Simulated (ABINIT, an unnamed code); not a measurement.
# MgTe (F-43m): G0W0 with ABINIT, start to end, part 3 of 3

Aim: the G0W0 gap of MgTe (F-43m) on LDA, step by step.

ABINIT 10.8.3; LDA and many-body steps on it, plane waves. Known limits of the many-body steps: not at the basis limit; exchange with frozen shells missing; no spin-orbit coupling.

So far. Step 4 (Empty states on the mesh, 4×4×4 mesh, 134 bands): On this mesh the gap is 2.177 eV. Step 5 (Screening, 4×4×4 mesh, 122 bands, screening to 176.9 eV): Local fields lower ε∞ by 14 %.

## (6) Self-energy, 4×4×4 mesh, 122 bands, screening to 176.9 eV

The self-energy is evaluated for the states that the input lists, and the levels follow from it, in one-shot runs by the linearised quasiparticle equation.

This step: G0W0 on LDA, plane waves, norm-conserving pseudopotentials.

Contents of run.abi:

```
acell 3*1.0 Angstrom
rprim 
  0.000000000000 3.231998823900 3.231998823900
  3.231998823900 0.000000000000 3.231998823900
  3.231998823900 3.231998823900 0.000000000000
ntypat 2
znucl 12 52
natom 2
typat 1 2
xred 
  0.000000000000 0.000000000000 0.000000000000
  0.750000000000 0.750000000000 0.750000000000
pp_dirpath "pseudos"
pseudos "Mg.upf, Te.upf"
ecut 38
ngkpt 4 4 4
nshiftk 1
shiftk 0 0 0
kptopt 1
chksymbreak 0
istwfk *1
occopt 1
irdwfk 1
optdriver 4
nband 122
gwcalctyp 0
ecutsigx 38
symsigma 1
nkptgw 1
kptgw 
  0.0000000000 0.0000000000 0.0000000000
bdgw 
  11 17
ecuteps 6.5
irdscr 1
ppmodel 1
indata_prefix "in"
outdata_prefix "out"
tmpdata_prefix "tmp"
```

Run with:

```bash
$ OMP_NUM_THREADS=1 mpirun -n 4 abinit run.abi > log
```

Numbers of over 12 decimals in the logs are rounded to 6 here.

Output:

```text
.Version 10.8.3 of ABINIT. v10.8.2 released Aug 2026.

 Symmetries : space group F-4 3 m (#216); Bravais cF (face-center cubic)
[... echo of the input left out ...]
== DATASET  1 ==================================================================
-   mpi_nproc: 4, omp_nthreads: 1 (-1 if OMP is not activated)

--- !DatasetInfo
iteration_state: {dtset: 1, }
dimensions: {natom: 2, nkpt: 8, mband: 122, nsppol: 1, nspinor: 1, nspden: 1, mpw: 5120, }
cutoff_energies: {ecut:  38.0, pawecutdg:  -1.0, }
electrons: {nelect:   2.60000000E+01, charge:   0.00000000E+00, occopt:   1.00000000E+00, tsmear:   1.00000000E-02, }

 SIGMA: Calculation of the GW corrections

 Based on a program developped by R.W. Godby, V. Olevano, G. Onida, and L. Reining.
 Incorporated in ABINIT by V. Olevano, G.-M. Rignanese, and M. Torrent.
.Using double precision arithmetic ; gwpc =  8

[... cell and pseudopotentials left out ...]
--------------------------------------------------------------------------------

 ==== K-mesh for the wavefunctions ====
 Number of points in the irreducible wedge :     8
[... list of points left out ...]
 Together with 24 symmetry operations and time-reversal symmetry
 yields    64 points in the full Brillouin Zone.

 ==== Q-mesh for screening function ====
 Number of points in the irreducible wedge :     8
[... list of points left out ...]
 Together with 24 symmetry operations and time-reversal symmetry
 yields    64 points in the full Brillouin Zone.

 vcoul_init : cutoff-mode = AUXILIARY_FUNCTION
 q-points for optical limit:   1
     1)      0.000010    0.000020    0.000030
 setmesh: FFT mesh size selected  =    48x   48x   48
          total number of points  =       110592

 Number of electrons calculated from density =   26.0000; Expected =   26.0000
 average of density, n =  0.057060
 r_s =    1.6114
 omega_plasma =   23.0421 [eV]

 === KS Band Gaps ===
  >>>> For spin  1
   Minimum direct gap =   2.1769 [eV], located at k-point      :   0.0000  0.0000  0.0000
   Fundamental gap    =   2.1769 [eV], Top of valence bands at :   0.0000  0.0000  0.0000
                                       Bottom of conduction at :   0.0000  0.0000  0.0000
 SIGMA fundamental parameters:
 PLASMON POLE MODEL  1
 number of plane-waves for SigmaX                 5029
 number of plane-waves for SigmaC and W            339
 number of plane-waves for wavefunctions          5029
 number of bands                                   122
 number of independent spin polarizations            1
 number of spinorial components                      1
 number of k-points in IBZ                           8
 number of q-points in IBZ                           8
 number of symmetry operations                      24
 number of k-points in BZ                           64
 number of q-points in BZ                           64
 number of frequencies for dSigma/dE                 9
 frequency step for dSigma/dE [eV]                0.25
 number of omega for Sigma on real axis              0
 max omega for Sigma on real axis  [eV]           0.00
 zcut for avoiding poles [eV]                     0.10

 EPSILON^-1 parameters (SCR file):
 dimension of the eps^-1 matrix on file            339
 dimension of the eps^-1 matrix used               339
 number of plane-waves for wavefunctions          5029
 number of bands                                   122
 number of q-points in IBZ                           8
 number of frequencies                               2
 number of real frequencies                          1
 number of imag frequencies                          1

 matrix elements of self-energy operator (all in [eV])

 Perturbative Calculation

--- !SelfEnergy_ee
iteration_state: {dtset: 1, }
kpoint     : [   0.000,    0.000,    0.000, ]
spin       : 1
KS_gap     :    2.177
QP_gap     :    3.815
Delta_QP_KS:    1.638
data: !SigmaeeData |
     Band     E0 <VxcDFT>   SigX SigC(E0)      Z dSigC/dE  Sig(E)    E-E0       E
       11   1.467 -12.024 -14.958   1.477   0.786  -0.272 -13.170  -1.145   0.322
       12   1.467 -12.024 -14.958   1.477   0.786  -0.272 -13.170  -1.145   0.322
       13   1.467 -12.024 -14.958   1.477   0.786  -0.272 -13.170  -1.145   0.322
       14   3.644  -9.878  -5.995  -3.273   0.807  -0.239  -9.385   0.493   4.137
       15   6.878  -9.214  -4.419  -3.865   0.795  -0.257  -8.475   0.738   7.616
       16   6.878  -9.214  -4.419  -3.865   0.795  -0.257  -8.475   0.738   7.616
       17   6.878  -9.214  -4.419  -3.865   0.795  -0.257  -8.475   0.738   7.616

== END DATASET(S) ==============================================================
================================================================================

 -outvars: echo values of variables after computation  --------
           etotal      0.0000000000E+00
            nband         122
             nkpt           8
          spgroup         216
 [... the other variables as echoed above ...]

 Calculation completed.
```

This step gave:

```
G0W0 gap on the points computed              : 3.815 eV
starting gap on the mesh                     : 2.177 eV
k of the valence top                         : 0, 0, 0
k of the conduction bottom                   : 0, 0, 0
Z at the valence top                         : 0.786
Z at the conduction bottom                   : 0.807
least direct G0W0 gap on the computed points : 3.815 eV
```

The gap on the mesh goes from 2.18 eV to 3.81 eV, a correction of +1.64 eV.

Limits: finite bands, cutoff and mesh; exchange with frozen shells missing; no spin-orbit coupling. v1 is the top filled band, c1 the lowest empty one. Levels before and after the correction, in eV, zero at the valence-band top of each column:

```tsv
	conduction bottom	valence top
Kohn-Sham	2.18	0.00
G0W0	3.81	0.00
```

```tsv
	level	energy (eV)
Kohn-Sham	Γ v3-v1	0.000
Kohn-Sham	Γ c1	2.177
Kohn-Sham	Γ c2-c4	5.411
G0W0	Γ v3-v1	0.000
G0W0	Γ c1	3.815
G0W0	Γ c2-c4	7.294
```

## (8) Results

```yaml
lda_gap: 2.18 eV, direct
g0w0_gap_on_the_mesh: 3.81 eV
gw_settings: 4×4×4 mesh, 122 bands, screening to 176.9 eV, Godby-Needs plasmon pole
known_limits: not at the basis limit; exchange with frozen shells missing; no spin-orbit coupling
```

In words: G0W0 moves the gap on the mesh from 2.18 eV to 3.81 eV (+1.64 eV), with Z of 0.79 and 0.81 at the edges. Local fields lower the RPA ε∞ on this mesh from 7.86 to 6.73. Only 1 of the mesh's irreducible points was corrected, so a valley elsewhere could overtake. The dearest step here is «screening». Bands and cutoff are finite, so the gap is not at the basis limit. The miss can reach some tenths of an eV and take either sign; the mesh is an error of its own. In the G0W0 run levels were corrected at 1 k point alone, so a gap called «on the mesh» is the least over those, and an edge elsewhere would be missed. The norm-conserving file of at least one element keeps a d shell over frozen s and p shells of the same row. Exchange with those shells is missing from the self-energy, an error of 0.3 to 0.9 eV in cases checked, whose sign depends on which edge lies on those atoms. The many-body steps are scalar-relativistic: spin-orbit coupling is not in them.

[Paths, hosts, dates, memory and timing lines, banners, echoed tables and standing remarks are left out of the program output.]

[Logs are printed without paths, hosts, clocks, repeated set-up lines and the standing remarks that a program may print on its own settings, such as how far it seeks lower states.]

[Runs of the session that timed out or met a known fault of the program may be left out.]

[Hosts, paths, dates, database ids (printed as entryN), source tags and the programs' standing remarks are cut or masked in the printed files.]

[G0W0 gaps are taken among the corrected bands and points alone; a level outside them can change the order at an edge.]

[Where the unnamed code stands beside ABINIT at settings called matched, ABINIT's density can come from a denser mesh and the files from another edition; pairs whose starting gaps differed by over 0.03 eV were left out, so agreement reads better than it is.]
